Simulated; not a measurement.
# How many bands does the GW gap of GaSe (layers cut from the bulk crystal) need?

How do accuracy and time trade against each other in G0W0 on GaSe (layers cut from the bulk crystal)?

Calculated with an electronic-structure code; G0W0 on PBEsol, plane waves, PAW; PAW set soft_1.

## 1. Set-up

The cell holds 12 atoms: 6 Se and 6 Ga. Cell: a = 3.711 Å, b = 3.711 Å, c = 63.600 Å, α = 90.0°, β = 90.0°, γ = 120.0°. It derives from GaSe. Regions: layer 1, 4 atoms (2 Se and 2 Ga); layer 2, 4 atoms (2 Se and 2 Ga); layer 3, 4 atoms (2 Se and 2 Ga). Vacuum lies along c.

The structure was relaxed with PBEsol-D3(BJ). The runs that relaxed it are not among those shown. The Coulomb interaction is cut off across the vacuum.

## 2. 403 empty bands, screening to 38 eV

Now the one-shot GW correction: screening in the RPA, then the self-energy of the levels asked for. This step takes PAW set soft_1 files.

File input.yaml:

```yaml
crystal:
  lattice:
    - [3.7106680848, 0.0, 0.0]
    - [-1.8553340424, 3.2135328265, 0.0]
    - [0.0, 0.0, 63.6]
  atoms:
    - { symbol: Se, position: [0.0, 0.0, 0.3410317014] }
    - { symbol: Ga, position: [0.3333333333, 0.6666666667, 0.3595742769] }
    - { symbol: Ga, position: [0.3333333333, 0.6666666667, 0.397545335] }
    - { symbol: Se, position: [0.0, 0.0, 0.4160549836] }
    - { symbol: Se, position: [0.3333333333, 0.6666666667, 0.4629330222] }
    - { symbol: Ga, position: [0.0, 0.0, 0.4814228174] }
    - { symbol: Ga, position: [0.0, 0.0, 0.5193525776] }
    - { symbol: Se, position: [0.3333333333, 0.6666666667, 0.5378389952] }
    - { symbol: Se, position: [0.0, 0.0, 0.583982584] }
    - { symbol: Ga, position: [0.6666666667, 0.3333333333, 0.6024594626] }
    - { symbol: Ga, position: [0.6666666667, 0.3333333333, 0.6404252341] }
    - { symbol: Se, position: [0.0, 0.0, 0.6589682986] }
  periodic: [true, true, false]
kpoints:
  mp_grid: { grid: [6, 6, 1] }
hamiltonian:
  xc: pbesol
  pseudopotentials: { kind: paw, paw: { folder: soft_1 }, xc_functional: pbe }
scf:
  occupations: { method: fixed }
gw:
  n_empty_bands: 403
  ecut_chi: 38
  qp_bands: [v4, c4]
  qp_kpoints: band_edges
  screening: { model: contour_deformation }
```

Started as:

```sh
$ dft run input.yaml --threads 3 --pin off --max-ram 92160MiB --backend cuda --events-out ev --progress --plain --runs-dir out --devices 1 --max-vram 13GiB
```

Numbers of over 12 decimals in the logs are rounded to 6 here.

The program printed:

```text
GPUs: using 1 of 1 available (devices: 1).
Engine: dft, x86_64-unknown-linux-gnu
Pseudopotentials: kind: paw
Pseudopotential: Se, paw, valence charge 16, recommended cutoff 420 eV (normal), soft_1/Se.paw
Pseudopotential: Ga, paw, valence charge 13, recommended cutoff 420 eV (normal), soft_1/Ga.paw
Functional definition: PBEsol
  exchange = pbesol_x
  correlation = pbesol_c
device memory: the entry about to start is reckoned to put 6.0 GiB on a device that reports 42.8 GiB free (of which the cap on the GPU budget leaves the run 13.0 GiB)
GPU FFT provider: cuFFT
GPU libraries: cuBLAS 13.8.2, cuFFT 12.4.0, cuSOLVER 12.3.4
Crystal: 12 atoms, lattice volume = 758.389 Å³
Basis set: ecut = 420 eV, 14901 PW (Γ)
Bands: 105, of which v1, the nominal top of the filled ones, is band 87 counted from 1 (86 counted from 0)
Symmetry: 6 space group operations
Space group: P3m1 (ITA 156), of the structure as read, at distance tolerance 9.1e-5 Å
k-points: 7 of 36 (time reversal used)
Non-local potential: Se, projectors of the file, l = 0: 2, l = 1: 2, l = 2: 3, l = 3: 1
Non-local potential: Ga, projectors of the file, l = 0: 2, l = 1: 2, l = 2: 3, l = 3: 1
PAW form: soft (Blöchl's): semilocal exchange-correlation on the pseudo side does not see the compensation charge
PAW frozen core: Se, regenerated for the run's functional, and the local potential with it (the file was generated under x = pbe(κ = 0.804, μ = 0.219515), c = pbe(β = 0.066725))
PAW frozen core: Ga, regenerated for the run's functional, and the local potential with it (the file was generated under x = pbe(κ = 0.804, μ = 0.219515), c = pbe(β = 0.066725))
PAW one-centre angular grid: Se, 590 points (default); XC on 64 Gauss nodes
PAW one-centre angular grid: Ga, 590 points (default); XC on 64 Gauss nodes
Initial density: superposition of atomic densities (neutral atoms: chi_scale 0, normalization atom)
Initial wavefunctions: pseudopotential atomic-orbital guess
GPU buffer pool allocated for 270000 grid points (all kernels)
GPU transforms: local potential and band sums: pruned to the plane-wave sphere, on 25×25×432
Functional: x = pbesol(κ = 0.804, μ = 0.123457), c = pbesol(β = 0.046)
iter 1 solved again at ethr=1.67e-3 eV; its pass at ethr=3.10e-3 eV (dr2=2.90e0 eV) is discarded
SCF iter   1: F=—  HF=-55011.748072 eV  |F-HF|=—  |Δ(HF+E_count)|=         —  Δρ=2.09e-2  dr2=2.93e0  ethr=1.67e-3  ⟨swp⟩=1.3  Hψ=3489  notcnv=0  defer=90
preconditioner: auto → Resta (q_TF=auto, 2.135 Å⁻¹)  ε∞=2.0  [insulator: Δε(μ)=1.501 eV  Ē_g=14.399 eV  n_scr=144 (ndim 8)  ℏωp=14.4 eV  f_vac=0.628  ε∞_Penn≈2.0  vacuum switching on, ρ_ref=1.5e-2 e/Å³]
SCF iter   2: F=—  HF=-55011.152553 eV  |F-HF|=—  |Δ(HF+E_count)|=   5.96e-1  Δρ=1.19e-2  dr2=7.02e-1  ethr=1.67e-3  ⟨swp⟩=2.4  Hψ=1073  notcnv=0  defer=96
SCF iter   3: F=—  HF=-55011.136417 eV  |F-HF|=—  |Δ(HF+E_count)|=   1.61e-2  Δρ=4.06e-3  dr2=3.12e-1  ethr=4.03e-4  ⟨swp⟩=4.0  Hψ=1445  notcnv=0  defer=112
SCF iter   4: F=—  HF=-55011.066297 eV  |F-HF|=—  |Δ(HF+E_count)|=   7.01e-2  Δρ=1.07e-3  dr2=1.77e-2  ethr=1.79e-4  ⟨swp⟩=3.1  Hψ=1116  notcnv=0  defer=112
SCF iter   5: F=—  HF=-55011.066398 eV  |F-HF|=—  |Δ(HF+E_count)|=   1.01e-4  Δρ=5.14e-4  dr2=2.56e-2  ethr=1.02e-5  ⟨swp⟩=3.7  Hψ=1217  notcnv=0  defer=112
SCF iter   6: F=—  HF=-55011.064045 eV  |F-HF|=—  |Δ(HF+E_count)|=   2.35e-3  Δρ=2.00e-4  dr2=1.04e-3  ethr=1.02e-5  ⟨swp⟩=3.0  Hψ=860  notcnv=0  defer=112
SCF iter   7: F=—  HF=-55011.064179 eV  |F-HF|=—  |Δ(HF+E_count)|=   1.34e-4  Δρ=1.04e-4  dr2=4.45e-4  ethr=5.96e-7  ⟨swp⟩=2.9  Hψ=1289  notcnv=0  defer=110
SCF iter   8: F=—  HF=-55011.064168 eV  |F-HF|=—  |Δ(HF+E_count)|=   1.09e-5  Δρ=6.58e-5  dr2=1.28e-4  ethr=2.56e-7  ⟨swp⟩=2.3  Hψ=772  notcnv=0  defer=107
SCF iter   9: F=—  HF=-55011.064182 eV  |F-HF|=—  |Δ(HF+E_count)|=   1.38e-5  Δρ=2.79e-5  dr2=1.92e-5  ethr=7.38e-8  ⟨swp⟩=3.1  Hψ=1216  notcnv=0  defer=106
SCF iter  10: F=—  HF=-55011.064181 eV  |F-HF|=—  |Δ(HF+E_count)|=   7.96e-7  Δρ=1.10e-5  dr2=2.48e-6  ethr=1.10e-8  ⟨swp⟩=2.4  Hψ=1143  notcnv=0  defer=100
SCF iter  11: F=—  HF=-55011.064182 eV  |F-HF|=—  |Δ(HF+E_count)|=   9.70e-8  Δρ=6.19e-6  dr2=1.08e-6  ethr=1.42e-9  ⟨swp⟩=3.0  Hψ=1379  notcnv=0  defer=100
SCF iter  12: F=-55011.064181 eV  HF=-55011.064181 eV  |F-HF|=6.80e-9  |Δ(HF+E_count)|=   8.27e-8  Δρ=1.71e-6  dr2=2.09e-8  ethr=5.75e-11  ⟨swp⟩=17.0  Hψ=4761  notcnv=0
SCF 1 converged in 12 iterations: F = -55011.064181 eV  dr2 = 2.09e-8
  greatest PAW one-centre occupation: 1.000 electrons in one spin orbital (limit 2), on the Se atom at site 7 (counted from 0), in its partial waves of l = 2
device memory: the entry about to start is reckoned to put 6.9 GiB (of the 7.2 GiB reckoned in all, the device holds 0.2 GiB already) on a device that reports 40.7 GiB free (of which the cap on the GPU budget leaves the run 12.8 GiB)
NSCF: frozen V_eff on 7 k-points
the band table was solved once the SCF had ended and its energy, with any forces and stress, was formed, with the checks that follow a solve (3480 applications of the Hamiltonian). They found nothing against the state; the energy, forces and stress were not computed again (output.eigenvalues in the input reference)
device memory: the entry about to start is reckoned to put 9.8 GiB on a device that reports 38.7 GiB free (of which the cap on the GPU budget leaves the run 13.0 GiB)
NSCF: frozen V_eff on 7 k-points
G₀W₀ screening: q 1/7
[... further progress lines ...]
SCF converged after 12 iterations
Free energy (F): -55011.064181 eV
Harris-Foulkes:  -55011.064181 eV  (|F-HF|=6.80e-9)
Internal energy: -55011.064181 eV  (E = F + TS)
E sigma→0 (E₀):  -55011.064181 eV
Fermi energy:    -5.224063 eV
--- Per-component energies (eV) ---
  E_band       = -4957.662347
  E_kinetic    = 1339.110487
  E_local      = -1924760.865112  (includes V_loc(G=0)·N_el)
  E_nonlocal   = -2672.257111
  E_hartree    = 962792.839868
  E_xc         = -885.766999
  E_vxc        = -879.796609  (∫ρ·V_xc dr)
  E_paw        = -24225.499412  (= ΣΔE_a)
  E_vpaw       = -3569.550723  (= ΣTr[D̂ρ^β])
  E_aug_tail   = -0.003517  (compensation charges beyond the density's cutoff)
  E_ewald      = 933390.149029
  E_core_change = 11.228586  (= ΣΔE_core)
  E_smearing   = -0.000000  (= −TS)
  E_closure    = 0.000000  (closes the sum)
  Σ components = -55011.064181   (vs F -55011.064181, Δ=0.00e0)
--- Band table (eV; the first three rows and the last of 7) ---
  k-point 0: bands = [... 83 lower, -6.1400, -6.1400, -5.9361, -5.2241, -3.8270, -3.3889, -2.9886, -2.7642, ... 14 higher]
  k-point 1: bands = [... 83 lower, -6.5104, -6.1715, -5.7385, -5.3614, -2.6321, -2.5841, -2.4959, -2.4423, ... 14 higher]
  k-point 2: bands = [... 83 lower, -7.1226, -6.5395, -6.4387, -6.3075, -3.6627, -3.3999, -3.2429, -3.1396, ... 14 higher]
  k-point 6: bands = [... 83 lower, -7.4435, -7.3402, -7.1745, -7.0209, -3.6896, -3.3481, -3.2927, -2.3925, ... 14 higher]
  ° read free of the cell's end (the report's vacuum.weakly_bound_levels)
--- G₀W₀: contour deformation, 6 samples at zero and on the imaginary axis and 2 off it, 36 q-points, 403 empty bands' worth ---
  eigenvalues of the whole cell's RPA ε∞ on this k-mesh (on a slab, of 1 + 4πα/V) = 1.3141, 3.9963, 3.9963; static W/v taken at q = 0 is 0.346596
  bands read: the sum over 490 bands ends inside a degenerate multiplet in 1 slot, whose members it reads at an even weight; the widest, k=0: bands 490 to 491 (counted from 1) at 1/2 each
  gw.qp_kpoints: band_edges: 7 of 7 stored k-points solved, in 1 pass; an edge of the gap read off the rows below is read off those points alone
    ik  band        ε_KS         Σx   Σc(E_QP)       V_xc       Z   E_QP_lin       E_QP  E_QP is
     0    84     -6.1400   -18.5327     2.0516   -16.3594  0.7671    -6.2618    -6.2615  root
     0    85     -6.1400   -18.5327     2.0516   -16.3594  0.7671    -6.2618    -6.2615  root
     0    86     -5.9361   -15.9788     1.5574   -14.2456  0.7653    -6.1125    -6.1119  root
     0    87     -5.2241   -16.2158     1.3171   -14.9302  0.7754    -5.1926    -5.1926  root
     0    88     -3.8270   -10.8753    -3.0468   -14.8592  0.7905    -2.8774    -2.8899  root
     0    89     -3.3889   -10.9079    -3.0099   -14.9211  0.7843    -2.3749    -2.3857  root
     0    90     -2.9886   -10.8623    -3.2393   -15.1343  0.7815    -1.9408    -1.9558  root
     0    91     -2.7642    -9.1169    -3.6149   -13.6936  0.7884    -1.7863    -1.8025  root
     1    84     -6.5104   -18.2951     2.1284   -16.0143  0.7652    -6.6632    -6.6628  root
     1    85     -6.1715   -16.1062     1.8165   -14.0585  0.7639    -6.4038    -6.4028  root
     1    86     -5.7385   -16.5144     1.7216   -14.6224  0.7671    -5.9093    -5.9089  root
     1    87     -5.3614   -16.8347     1.6168   -15.1462  0.7728    -5.4331    -5.4330  root
     1    88     -2.6321   -10.3762    -3.3871   -14.7789  0.7797    -1.5975    -1.6166  root
     1    89     -2.5841    -9.4379    -3.4620   -13.8279  0.7806    -1.6399    -1.6561  root
     1    90     -2.4959    -9.0788    -3.4671   -13.4706  0.7782    -1.5528    -1.5711  root
     1    91     -2.4423    -8.9161    -3.4888   -13.3162  0.7772    -1.5129    -1.5309  root
     2    84     -7.1226   -18.0233     2.2981   -15.5188  0.7588    -7.3299    -7.3291  root
     2    85     -6.5395   -16.1200     1.8603   -14.0686  0.7619    -6.7311    -6.7306  root
     2    86     -6.4387   -16.1695     1.8313   -14.1212  0.7606    -6.6567    -6.6558  root
     2    87     -6.3075   -16.2545     1.7941   -14.2843  0.7637    -6.4841    -6.4836  root
     2    88     -3.6627    -7.8277    -3.2761   -11.6948  0.7897    -3.0665    -3.0717  root
     2    89     -3.3999    -8.2019    -3.2621   -12.1303  0.7851    -2.7260    -2.7337  root
     2    90     -3.2429    -9.1640    -3.2654   -13.2640  0.7821    -2.3952    -2.4082  root
     2    91     -3.1396    -8.8699    -3.3284   -12.9800  0.7827    -2.3465    -2.3580  root
[...]
6    84     -7.4435   -15.6432     2.0265   -13.3522  0.7532    -7.7096    -7.7080  root
     6    85     -7.3402   -17.2505     2.5393   -14.4157  0.7370    -7.6380    -7.6357  root
     6    86     -7.1745   -16.6269     2.2070   -14.2012  0.7535    -7.3943    -7.3932  root
     6    87     -7.0209   -16.7910     2.1917   -14.3923  0.7554    -7.2288    -7.2280  root
     6    88     -3.6896    -7.0289    -3.2146   -10.6736  0.7883    -3.2567    -3.2594  root
     6    89     -3.3481    -7.3848    -3.2327   -11.0977  0.7824    -2.8640    -2.8679  root
     6    90     -3.2927    -7.4576    -3.2810   -11.2286  0.7823    -2.7985    -2.8027  root
     6    91     -2.3925    -9.9374    -3.5203   -14.4402  0.7770    -1.3914    -1.4100  root
```

Wall time 70 s (1 × NVIDIA H100 80GB HBM3 (shared by 6 runs) with 3 threads of AMD EPYC 7R13 (Zen 3), shared host); peak memory 2.6 GiB; 94 s of CPU time.

This step gave:

```yaml
bands_summed: 490
plane_waves_in_the_screening_matrix: 369
q_points_in_the_mesh: 36
g0w0_gap_on_the_mesh: 1.933 eV
k_of_the_valence_top: 0, 0, 0
k_of_the_conduction_bottom: 0.3333, 0.3333, 0
starting_gap_on_the_mesh: 1.330 eV
z_at_the_valence_top: 0.7754
z_at_the_conduction_bottom: 0.7883
least_direct_g0w0_gap_on_the_computed_points: 2.303 eV
```

The gap on the mesh goes from 1.33 eV to 1.93 eV, a correction of +0.60 eV, though a band edge has moved to another state.

## 3. 1008 empty bands, screening to 70 eV

Bands and screening cutoff are moved together, since each hides the error of the other.

Edit input.yaml of step 2 so:

```diff
@@ -26,5 +26,6 @@
   occupations: { method: fixed }
+  convergence: { dr2_threshold: 1.0e-10 }
 gw:
-  n_empty_bands: 403
-  ecut_chi: 38
+  n_empty_bands: 1008
+  ecut_chi: 70.0
   qp_bands: [v4, c4]
```

The program printed:

```text
GPUs: using 1 of 1 available (devices: 1).
[...]
GPU FFT provider: cuFFT
GPU libraries: cuBLAS 13.8.2, cuFFT 12.4.0, cuSOLVER 12.3.4
Crystal: 12 atoms, lattice volume = 758.389 Å³
Basis set: ecut = 420 eV, 14901 PW (Γ)
Bands: 105, of which v1, the nominal top of the filled ones, is band 87 counted from 1 (86 counted from 0)
[... 1 set-up line as in the run before ...]
[...]
k-points: 7 of 36 (time reversal used)
[...]
GPU buffer pool allocated for 270000 grid points (all kernels)
[...]
SCF iter  18: F=-55011.064181 eV  HF=-55011.064181 eV  |F-HF|=4.66e-10  |Δ(HF+E_count)|=  2.18e-11  Δρ=3.10e-8  dr2=2.76e-11  ethr=1.00e-12  ⟨swp⟩=16.9  Hψ=3673  notcnv=0
SCF 1 converged in 18 iterations: F = -55011.064181 eV  dr2 = 2.76e-11
[...]
NSCF: frozen V_eff on 7 k-points
[...]
WARN: eigensolver did not converge (k=4): 2 band(s) unlocked after 6 eigensolves, warm-restarted (20 sweeps on the last) at ethr=1.69e-11 eV (storage-precision floor; scheduled 1.00e-12 eV) (lowest unlocked band 1098, counted from 0; max residual 7.13e-4 eV among the unlocked bands, 7.13e-4 eV over every band; other slots of this pass that fall short are told together in one closing line; warning suppressed until the next SCF loop or pass starts)
G₀W₀ screening: q 1/7
[... further progress lines ...]
SCF converged after 18 iterations
Free energy (F): -55011.064181 eV
[...]
Internal energy: -55011.064181 eV  (E = F + TS)
E sigma→0 (E₀):  -55011.064181 eV
Fermi energy:    -5.224129 eV
[...]
0    84     -6.1401   -18.5327     1.7374   -16.3595  0.7619    -6.5790    -6.5758  root
     0    85     -6.1401   -18.5327     1.7374   -16.3595  0.7619    -6.5790    -6.5758  root
     0    86     -5.9362   -15.9788     1.2871   -14.2456  0.7609    -6.3872    -6.3822  root
     0    87     -5.2241   -16.2158     1.0069   -14.9302  0.7702    -5.5038    -5.5029  root
     0    88     -3.8271   -10.8753    -3.3098   -14.8592  0.7867    -3.1471    -3.1529  root
     0    89     -3.3890   -10.9079    -3.2946   -14.9211  0.7802    -2.6603    -2.6704  root
     0    90     -2.9886   -10.8623    -3.5319   -15.1344  0.7772    -2.2379    -2.2485  root
     0    91     -2.7643    -9.1169    -3.8675   -13.6936  0.7856    -2.0469    -2.0552  root
[...]
4    84     -7.3195   -17.2596     2.1437   -14.5943  0.7375    -7.8430    -7.8411  root *
     4    85     -6.1574   -16.3826     1.5242   -14.3713  0.7611    -6.6489    -6.6445  root *
     4    86     -6.0415   -16.6034     1.5160   -14.6078  0.7604    -6.5252    -6.5212  root *
     4    87     -5.9491   -16.6717     1.4883   -14.7262  0.7621    -6.4098    -6.4063  root *
     4    88     -2.5121    -8.2980    -3.6438   -12.4145  0.7767    -2.0354    -2.0394  root *
     4    89     -2.3516    -8.3209    -3.6369   -12.4446  0.7730    -1.8596    -1.8647  root *
     4    90     -2.2959    -9.5665    -3.7349   -13.9202  0.7703    -1.6698    -1.6770  root *
     4    91     -2.2378    -9.9193    -3.7398   -14.3237  0.7682    -1.5639    -1.5732  root *
[...]
6    88     -3.6896    -7.0289    -3.3502   -10.6736  0.7878    -3.3939    -3.3951  root
     6    89     -3.3482    -7.3848    -3.3734   -11.0977  0.7818    -3.0069    -3.0087  root
     6    90     -3.2927    -7.4576    -3.4275   -11.2286  0.7816    -2.9474    -2.9493  root
     6    91     -2.3925    -9.9374    -3.8172   -14.4402  0.7744    -1.6986    -1.7069  root
```

It took 2.2 min on 1 × NVIDIA H100 80GB HBM3 (shared by 6 runs) with 3 threads; peak memory 4.8 GiB.

This step gave:

| Quantity | Value |
| --- | --- |
| bands summed | 1095 |
| plane waves in the screening matrix | 1077 |
| q-points in the mesh | 36 |
| G0W0 gap on the mesh | 2.088 eV |
| k of the valence top | 0, 0, 0 |
| k of the conduction bottom | 0, -0.5, 0 |
| starting gap on the mesh | 1.330 eV |
| Z at the valence top | 0.7702 |
| Z at the conduction bottom | 0.7873 |
| least direct G0W0 gap on the computed points | 2.350 eV |

Against the run with 6×6×1 mesh, 403 empty bands, screening to 38 eV, PAW set soft_1 files, the gap moves by +0.15 eV.

## 4. Convergence and cost

Times are wall times on 1 × NVIDIA H100 80GB HBM3 (shared by 6 runs) with 3 threads of AMD EPYC 7R13 (Zen 3), shared host, good to a factor of about two.

| mesh | files | frequency | bands summed | cutoff (eV) | start (eV) | G0W0 (eV) | time | host memory (GiB) |
| --- | --- | --- | --- | --- | --- | --- | --- | --- |
| 6×6×1 | PAW set soft_1 | contour deformation | 490 | 38 | 1.330 | 1.933 | 70 s | 2.6 |
| 6×6×1 | PAW set soft_1 | contour deformation | 1095 | 70 | 1.330 | 2.088 | 2.2 min | 4.8 |

How the two edges are built up, in eV (the quasiparticle level is the starting level plus Σx plus Σc less Vxc):

| run | edge | start | Σx | Σc | Vxc | Z | QP |
| --- | --- | --- | --- | --- | --- | --- | --- |
| 490 bands | valence top | -5.22 | -16.22 | 1.32 | -14.93 | 0.78 | -5.19 |
| 490 bands | conduction bottom | -3.69 | -7.03 | -3.21 | -10.67 | 0.79 | -3.26 |
| 1095 bands | valence top | -5.22 | -16.22 | 1.01 | -14.93 | 0.77 | -5.50 |
| 1095 bands | conduction bottom | -3.84 | -8.52 | -3.36 | -12.30 | 0.79 | -3.42 |

 Where G0W0 reorders the edges (490 bands and 1095 bands), the two states listed lie further apart at the start than the starting gap.

## 5. What came out

```
490 bands, 38 eV  : 1.933 eV
1095 bands, 70 eV : 2.088 eV
mesh and start    : 6×6×1, PBEsol
```

**Reading.** From 490 to 1095 bands the gap moves by +0.15 eV. The states at the edges change along the series or lie close to crossing, so no limit is drawn from it. The 6×6×1 mesh misses a band edge: over a band path and its finer mesh (run apart) the PBEsol gap is 1.30 eV, so the G0W0 gap over the zone may lie about 0.03 eV below its value on the mesh. The mesh in the plane is coarse for a sheet; gap and any exciton binding can still move on denser ones. The many-body steps are scalar-relativistic: spin-orbit coupling is not in them.

[Paths, hosts, dates, memory and timing lines, banners, echoed tables and standing remarks are left out of the program output.]

[Logs are printed without paths, hosts, clocks, repeated set-up lines and the standing remarks that a program may print on its own settings, such as how far it seeks lower states.]

[Runs of the session that timed out or met a known fault of the program may be left out.]

[Cells called generated may have been cut or substituted from an entry of the Crystallography Open Database or the Materials Project.]

[Hosts, paths, dates, database ids (printed as entryN), source tags and the programs' standing remarks are cut or masked in the printed files.]
